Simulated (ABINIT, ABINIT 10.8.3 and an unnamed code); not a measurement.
# KCaF3 (Pm-3m): one GW calculation in two programs

Aim: repeat a many-body step on KCaF3 (Pm-3m) in a second program.

Method: PBEsol and many-body steps on it, plane waves, in ABINIT 10.8.3 and the unnamed code.

### 1. Starting point

Symmetry: Pm-3m, No. 221, cubic system. The conventional cell has a = 4.482 Å, b = 4.482 Å, c = 4.482 Å, α = 90.00°, β = 90.00°, γ = 90.00°. Nearest to K lie 12 F at 3.17 Å. Nearest to Ca lie 6 F at 2.24 Å. F has 2 Ca at 2.24 Å and 4 K at 3.17 Å nearest. Farther neighbours and most contacts between anions are not listed.

As a file:

```cif
data_structure
_symmetry_space_group_name_H-M 'Pm-3m'
_symmetry_Int_Tables_number 221
_cell_length_a 4.4817
_cell_length_b 4.4817
_cell_length_c 4.4817
_cell_angle_alpha 90.000
_cell_angle_beta 90.000
_cell_angle_gamma 90.000
_cell_volume 90.02
loop_
_atom_site_label
_atom_site_type_symbol
_atom_site_symmetry_multiplicity
_atom_site_Wyckoff_symbol
_atom_site_fract_x
_atom_site_fract_y
_atom_site_fract_z
_atom_site_occupancy
K1 K 1 b 0.50000 0.50000 0.50000 1
Ca1 Ca 1 a 0.00000 0.00000 0.00000 1
F1 F 3 d 0.00000 0.50000 0.00000 1
```

The cell and positions are those that the Materials Project relaxed with its own functionals (PBE, PBE+U or r2SCAN), kept fixed.

### 2. Empty states on the mesh, 2×2×2 mesh, 182 bands

This step: ABINIT 10.8.3; DFT, PBEsol, plane waves, norm-conserving pseudopotentials.

The sums over transitions need many empty states on a uniform mesh; this step solves for them.

Input file run.abi:

```
acell 3*1.0 Angstrom
rprim 
  4.481726000000 0.000000000000 0.000000000000
  0.000000000000 4.481726000000 0.000000000000
  0.000000000000 0.000000000000 4.481726000000
ntypat 3
znucl 19 20 9
natom 5
typat 1 2 3 3 3
xred 
  0.500000000000 0.500000000000 0.500000000000
  0.000000000000 0.000000000000 0.000000000000
  0.000000000000 0.500000000000 0.000000000000
  0.000000000000 0.000000000000 0.500000000000
  0.500000000000 0.000000000000 0.000000000000
pp_dirpath "pseudos"
pseudos "K.upf, Ca.upf, F.upf"
ecut 36
ngkpt 2 2 2
nshiftk 1
shiftk 0 0 0
kptopt 1
chksymbreak 0
iscf -2
irdden 1
istwfk *1
nband 182
nbdbuf 16
tolwfr 1e-09
nstep 60
prtvol 0
indata_prefix "in"
outdata_prefix "out"
tmpdata_prefix "tmp"
```

Started as:

```sh
$ OMP_NUM_THREADS=1 mpirun -n 4 abinit run.abi > log
```

Numbers of over 12 decimals in the logs are rounded to 6 here.

Output:

```text
.Version 10.8.3 of ABINIT. v10.8.2 released Aug 2026.

 Symmetries : space group Pm -3 m (#221); Bravais cP (primitive cubic)
[... echo of the input left out ...]
== DATASET  1 ==================================================================
-   mpi_nproc: 4, omp_nthreads: 1 (-1 if OMP is not activated)

--- !DatasetInfo
iteration_state: {dtset: 1, }
dimensions: {natom: 5, nkpt: 4, mband: 182, nsppol: 1, nspinor: 1, nspden: 1, mpw: 6302, }
cutoff_energies: {ecut:  36.0, pawecutdg:  -1.0, }
[...]
2.74807    2.74807    2.75895    2.75895    2.75895    2.79274    2.79274    2.79274
   2.83950    2.83950    2.83950    2.84576    2.86406    2.86407    2.88153    2.88153
   2.88153    2.92974    2.93017    2.93131    2.94617    2.94845
 prteigrs : prtvol=0 or 1, do not print more k-points.

== END DATASET(S) ==============================================================
================================================================================

 -outvars: echo values of variables after computation  --------
            nband         182
             nkpt           4
          spgroup         221
 [... the other variables as echoed above ...]

 Calculation completed.
```

Run time: 45 s. Hardware: 4 MPI ranks of Arm Neoverse V2, shared host; peak memory 0.4 GiB.

This step gave:

```
gap                                                           : 6.057 eV
k of the valence top                                          : 0.5, 0.5, 0.5
k of the conduction bottom                                    : 0, 0, 0
least direct gap                                              : 6.237 eV
k points computed                                             : 4
lowest point of the top converged band, above the valence top : 75.9048 eV
```

On this mesh the gap is 6.057 eV.

The density comes from a self-consistent run that is not shown.

### 3. Screening, 2×2×2 mesh, 79 bands, screening to 114.3 eV

The RPA dielectric matrix is built and inverted for each q.

This step: RPA screening on PBEsol, plane waves, norm-conserving pseudopotentials.

Edit run.abi of step 2 so:

```diff
@@ -23,10 +23,11 @@
 chksymbreak 0
-iscf -2
-irdden 1
 istwfk *1
-nband 182
-nbdbuf 16
-tolwfr 1e-09
-nstep 60
-prtvol 0
+occopt 1
+irdwfk 1
+optdriver 3
+nband 79
+ecuteps 4.2
+inclvkb 2
+awtr 1
+symchi 1
 indata_prefix "in"
```

Output:

```text
.Version 10.8.3 of ABINIT. v10.8.2 released Aug 2026.

 Symmetries : space group Pm -3 m (#221); Bravais cP (primitive cubic)
[... echo of the input left out ...]
== DATASET  1 ==================================================================
-   mpi_nproc: 4, omp_nthreads: 1 (-1 if OMP is not activated)

--- !DatasetInfo
iteration_state: {dtset: 1, }
dimensions: {natom: 5, nkpt: 4, mband: 79, nsppol: 1, nspinor: 1, nspden: 1, mpw: 6302, }
cutoff_energies: {ecut:  36.0, pawecutdg:  -1.0, }
electrons: {nelect:   4.00000000E+01, charge:   0.00000000E+00, occopt:   1.00000000E+00, tsmear:   1.00000000E-02, }

 SCREENING: Calculation of the susceptibility and dielectric matrices

 Based on a program developped by R.W. Godby, V. Olevano, G. Onida, and L. Reining.
 Incorporated in ABINIT by V. Olevano, G.-M. Rignanese, and M. Torrent.
.Using double precision arithmetic ; gwpc =  8

[... cell and pseudopotentials left out ...]
--------------------------------------------------------------------------------

 ==== K-mesh for the wavefunctions ====
 Number of points in the irreducible wedge :     4
[... list of points left out ...]
 Together with 48 symmetry operations and time-reversal symmetry
 yields     8 points in the full Brillouin Zone.

 ==== Q-mesh for the screening function ====
 Number of points in the irreducible wedge :     4
[... list of points left out ...]
 Together with 48 symmetry operations and time-reversal symmetry
 yields     8 points in the full Brillouin Zone.

 setmesh: FFT mesh size selected  =    32x   32x   32
          total number of points  =        32768

 vcoul_init : cutoff-mode = AUXILIARY_FUNCTION
 q-points for optical limit:   1
     1)      0.000010    0.000020    0.000030

- screening: taking advantage of time-reversal symmetry
- Maximum band index for partially occupied states nbvw = 20
- Remaining bands to be divided among processors   nbcw = 59
- Number of bands treated by each node ~14

 Number of electrons calculated from density =   40.0000; Expected =   40.0000
 average of density, n =  0.065846
 r_s =    1.5362
 omega_plasma =   24.7525 [eV]

 calculating chi0 at frequencies [eV] :
  1    0.000000E+00    0.000000E+00
  2    0.000000E+00    2.475252E+01

--------------------------------------------------------------------------------
  q-point number  1        q = ( 0.000000, 0.000000, 0.000000) [r.l.u.]
--------------------------------------------------------------------------------
[... chi0 elements left out ...]
 For q-point:  0.000010 0.000020 0.000030
  dielectric constant =   2.0007
  dielectric constant without local fields =   2.1593

  Average fulfillment of the sum rule on Im[epsilon] for q-point    1 :     38.80  [%]
[... wings left out ...]
  q-point number  2        q = ( 0.500000, 0.000000, 0.000000) [r.l.u.]
--------------------------------------------------------------------------------
[... chi0 elements left out ...]
  Average fulfillment of the sum rule on Im[epsilon] for q-point    2 :     46.25  [%]

 [... 2 further q-points ...]
```

The job ended after 11 s (4 MPI ranks; peak memory 0.83 GiB; 42 s of CPU time).

This step gave:

```yaml
eps_infinity_with_local_fields_on_this_mesh_along_the_program_s_q_direction: 2.001
the_same_without_local_fields: 2.159
plasma_frequency: 24.75 eV
plane_waves_in_the_screening_matrix: 251
```

Local fields lower ε∞ by 7 %. On a Γ-centred mesh this coarse the value itself is usually too large, while a short band sum pulls it down.

### 4. ABINIT, norm-conserving, Godby-Needs plasmon pole

The self-energy is evaluated for the states that the input lists, and the levels follow from it, in one-shot runs by the linearised quasiparticle equation.

This step: G0W0 on PBEsol, plane waves, norm-conserving pseudopotentials.

Edit run.abi of step 3 so:

```diff
@@ -26,8 +26,17 @@
 irdwfk 1
-optdriver 3
+optdriver 4
 nband 79
+gwcalctyp 0
+ecutsigx 36
+symsigma 1
+nkptgw 2
+kptgw 
+  0.5000000000 0.5000000000 0.5000000000
+  0.0000000000 0.0000000000 0.0000000000
+bdgw 
+  18 23
+  18 24
 ecuteps 4.2
-inclvkb 2
-awtr 1
-symchi 1
+irdscr 1
+ppmodel 1
 indata_prefix "in"
```

Output:

```text
.Version 10.8.3 of ABINIT. v10.8.2 released Aug 2026.

 Symmetries : space group Pm -3 m (#221); Bravais cP (primitive cubic)
[... echo of the input left out ...]
== DATASET  1 ==================================================================
-   mpi_nproc: 4, omp_nthreads: 1 (-1 if OMP is not activated)

--- !DatasetInfo
iteration_state: {dtset: 1, }
dimensions: {natom: 5, nkpt: 4, mband: 79, nsppol: 1, nspinor: 1, nspden: 1, mpw: 6302, }
cutoff_energies: {ecut:  36.0, pawecutdg:  -1.0, }
electrons: {nelect:   4.00000000E+01, charge:   0.00000000E+00, occopt:   1.00000000E+00, tsmear:   1.00000000E-02, }

 SIGMA: Calculation of the GW corrections

 Based on a program developped by R.W. Godby, V. Olevano, G. Onida, and L. Reining.
 Incorporated in ABINIT by V. Olevano, G.-M. Rignanese, and M. Torrent.
.Using double precision arithmetic ; gwpc =  8

[... cell and pseudopotentials left out ...]
--------------------------------------------------------------------------------

 ==== K-mesh for the wavefunctions ====
 Number of points in the irreducible wedge :     4
[... list of points left out ...]
 Together with 48 symmetry operations and time-reversal symmetry
 yields     8 points in the full Brillouin Zone.

 ==== Q-mesh for screening function ====
 Number of points in the irreducible wedge :     4
[... list of points left out ...]
 Together with 48 symmetry operations and time-reversal symmetry
 yields     8 points in the full Brillouin Zone.

 vcoul_init : cutoff-mode = AUXILIARY_FUNCTION
 q-points for optical limit:   1
     1)      0.000010    0.000020    0.000030
 setmesh: FFT mesh size selected  =    45x   45x   45
          total number of points  =        91125

 Number of electrons calculated from density =   40.0000; Expected =   40.0000
 average of density, n =  0.065846
 r_s =    1.5362
 omega_plasma =   24.7525 [eV]

 === KS Band Gaps ===
  >>>> For spin  1
   Minimum direct gap =   6.2372 [eV], located at k-point      :   0.0000  0.0000  0.0000
   Fundamental gap    =   6.0567 [eV], Top of valence bands at :   0.5000  0.5000  0.5000
                                       Bottom of conduction at :   0.0000  0.0000  0.0000
 SIGMA fundamental parameters:
 PLASMON POLE MODEL  1
 number of plane-waves for SigmaX                 6235
 number of plane-waves for SigmaC and W            251
 number of plane-waves for wavefunctions          6235
 number of bands                                    79
 number of independent spin polarizations            1
 number of spinorial components                      1
 number of k-points in IBZ                           4
 number of q-points in IBZ                           4
 number of symmetry operations                      48
 number of k-points in BZ                            8
 number of q-points in BZ                            8
 number of frequencies for dSigma/dE                 9
 frequency step for dSigma/dE [eV]                0.25
 number of omega for Sigma on real axis              0
 max omega for Sigma on real axis  [eV]           0.00
 zcut for avoiding poles [eV]                     0.10

 EPSILON^-1 parameters (SCR file):
 dimension of the eps^-1 matrix on file            251
 dimension of the eps^-1 matrix used               251
 number of plane-waves for wavefunctions          6235
 number of bands                                    79
 number of q-points in IBZ                           4
 number of frequencies                               2
 number of real frequencies                          1
 number of imag frequencies                          1

 matrix elements of self-energy operator (all in [eV])

 Perturbative Calculation

--- !SelfEnergy_ee
iteration_state: {dtset: 1, }
kpoint     : [   0.500,    0.500,    0.500, ]
spin       : 1
KS_gap     :    9.665
QP_gap     :   14.220
Delta_QP_KS:    4.555
data: !SigmaeeData |
     Band     E0 <VxcDFT>   SigX SigC(E0)      Z dSigC/dE  Sig(E)    E-E0       E
       18  -0.452 -22.095 -29.579   5.069   0.806  -0.240 -24.043  -1.948  -2.400
       19  -0.452 -22.095 -29.579   5.069   0.806  -0.240 -24.043  -1.948  -2.400
       20  -0.452 -22.095 -29.579   5.069   0.806  -0.240 -24.043  -1.948  -2.400
       21   9.213  -9.943  -4.578  -2.456   0.896  -0.116  -7.337   2.607  11.820
       22   9.213  -9.943  -4.578  -2.456   0.896  -0.116  -7.337   2.607  11.820
       23   9.213  -9.943  -4.578  -2.456   0.896  -0.116  -7.337   2.607  11.820

--- !SelfEnergy_ee
iteration_state: {dtset: 1, }
kpoint     : [   0.000,    0.000,    0.000, ]
spin       : 1
KS_gap     :    6.237
QP_gap     :    9.739
Delta_QP_KS:    3.502
data: !SigmaeeData |
     Band     E0 <VxcDFT>   SigX SigC(E0)      Z dSigC/dE  Sig(E)    E-E0       E
[...]
22   8.376 -12.906  -6.207  -2.764   0.883  -0.132  -9.430   3.475  11.851
       23   8.376 -12.906  -6.207  -2.764   0.883  -0.132  -9.430   3.475  11.851
       24   8.376 -12.906  -6.207  -2.764   0.883  -0.132  -9.430   3.475  11.851

== END DATASET(S) ==============================================================
================================================================================

 -outvars: echo values of variables after computation  --------
           etotal      0.0000000000E+00
            nband          79
             nkpt           4
          spgroup         221
 [... the other variables as echoed above ...]

 Calculation completed.
```

The job ended after 6.2 s (4 MPI ranks; peak memory 0.76 GiB).

This step gave:

```
G0W0 gap on the points computed              : 9.529 eV
starting gap on the mesh                     : 6.057 eV
k of the valence top                         : 0.5, 0.5, 0.5
k of the conduction bottom                   : 0, 0, 0
Z at the valence top                         : 0.806
Z at the conduction bottom                   : 0.899
least direct G0W0 gap on the computed points : 9.739 eV
```

The gap on the mesh goes from 6.06 eV to 9.53 eV, a correction of +3.47 eV.

### 5. Screening, 2×2×2 mesh, 79 bands, screening to 114.3 eV

This step: RPA screening on PBEsol, plane waves, norm-conserving pseudopotentials.

Edit run.abi of step 4 so:

```diff
@@ -26,17 +26,14 @@
 irdwfk 1
-optdriver 4
+optdriver 3
 nband 79
-gwcalctyp 0
-ecutsigx 36
-symsigma 1
-nkptgw 2
-kptgw 
-  0.5000000000 0.5000000000 0.5000000000
-  0.0000000000 0.0000000000 0.0000000000
-bdgw 
-  18 23
-  18 24
 ecuteps 4.2
-irdscr 1
-ppmodel 1
+inclvkb 2
+awtr 1
+symchi 1
+gwcalctyp 2
+nfreqre 16
+freqremax 40 eV
+nfreqim 8
+spmeth 1
+nomegasf 120
 indata_prefix "in"
```

Output:

```text
.Version 10.8.3 of ABINIT. v10.8.2 released Aug 2026.

 Symmetries : space group Pm -3 m (#221); Bravais cP (primitive cubic)
[... echo of the input left out ...]
== DATASET  1 ==================================================================
-   mpi_nproc: 4, omp_nthreads: 1 (-1 if OMP is not activated)

--- !DatasetInfo
iteration_state: {dtset: 1, }
dimensions: {natom: 5, nkpt: 4, mband: 79, nsppol: 1, nspinor: 1, nspden: 1, mpw: 6302, }
cutoff_energies: {ecut:  36.0, pawecutdg:  -1.0, }
electrons: {nelect:   4.00000000E+01, charge:   0.00000000E+00, occopt:   1.00000000E+00, tsmear:   1.00000000E-02, }

 SCREENING: Calculation of the susceptibility and dielectric matrices

 Based on a program developped by R.W. Godby, V. Olevano, G. Onida, and L. Reining.
 Incorporated in ABINIT by V. Olevano, G.-M. Rignanese, and M. Torrent.
.Using double precision arithmetic ; gwpc =  8

[... cell and pseudopotentials left out ...]
--------------------------------------------------------------------------------

 ==== K-mesh for the wavefunctions ====
 Number of points in the irreducible wedge :     4
[... list of points left out ...]
 Together with 48 symmetry operations and time-reversal symmetry
 yields     8 points in the full Brillouin Zone.

 ==== Q-mesh for the screening function ====
 Number of points in the irreducible wedge :     4
[... list of points left out ...]
 Together with 48 symmetry operations and time-reversal symmetry
 yields     8 points in the full Brillouin Zone.

 setmesh: FFT mesh size selected  =    32x   32x   32
          total number of points  =        32768

 vcoul_init : cutoff-mode = AUXILIARY_FUNCTION
 q-points for optical limit:   1
     1)      0.000010    0.000020    0.000030

- screening: taking advantage of time-reversal symmetry
- Maximum band index for partially occupied states nbvw = 20
- Remaining bands to be divided among processors   nbcw = 59
- Number of bands treated by each node ~14

 Number of electrons calculated from density =   40.0000; Expected =   40.0000
 average of density, n =  0.065846
 r_s =    1.5362
 omega_plasma =   24.7525 [eV]

 calculating chi0 at frequencies [eV] :
  1    0.000000E+00    0.000000E+00
  2    2.666667E+00    0.000000E+00
  3    5.333333E+00    0.000000E+00
[...]
23    0.000000E+00    6.304035E+01
 24    0.000000E+00    8.876150E+01

--------------------------------------------------------------------------------
  q-point number  1        q = ( 0.000000, 0.000000, 0.000000) [r.l.u.]
--------------------------------------------------------------------------------
[... chi0 elements left out ...]
  [... further frequencies ...]

 No. of calculated frequencies >  15, stop printing
 For q-point:  0.000010 0.000020 0.000030
  dielectric constant =   2.0104
  dielectric constant without local fields =   2.1693

  Average fulfillment of the sum rule on Im[epsilon] for q-point    1 :     38.80  [%]
[... wings left out ...]
  q-point number  2        q = ( 0.500000, 0.000000, 0.000000) [r.l.u.]
--------------------------------------------------------------------------------
[... chi0 elements left out ...]
  [... further frequencies ...]

 No. of calculated frequencies >  15, stop printing
  Average fulfillment of the sum rule on Im[epsilon] for q-point    2 :     46.25  [%]

 [... 2 further q-points ...]
```

The job ended after 14 s (4 MPI ranks; peak memory 1.1 GiB; 54 s of CPU time).

This step gave:

| Item | Value |
| --- | --- |
| ε∞ with local fields, on this mesh, along the program's q direction | 2.010 |
| the same without local fields | 2.169 |
| plasma frequency | 24.75 eV |
| plane waves in the screening matrix | 251 |

[end of part 1 of 2]

[Paths, hosts, dates, memory and timing lines, banners, echoed tables and standing remarks are left out of the program output.]

[Logs are printed without paths, hosts, clocks, repeated set-up lines and the standing remarks that a program may print on its own settings, such as how far it seeks lower states.]

[Runs of the session that timed out or met a known fault of the program may be left out.]

[Hosts, paths, dates, database ids (printed as entryN), source tags and the programs' standing remarks are cut or masked in the printed files.]

[G0W0 gaps are taken among the corrected bands and points alone; a level outside them can change the order at an edge.]

[Where the unnamed code stands beside ABINIT at settings called matched, ABINIT's density can come from a denser mesh and the files from another edition; pairs whose starting gaps differed by over 0.03 eV were left out, so agreement reads better than it is.]
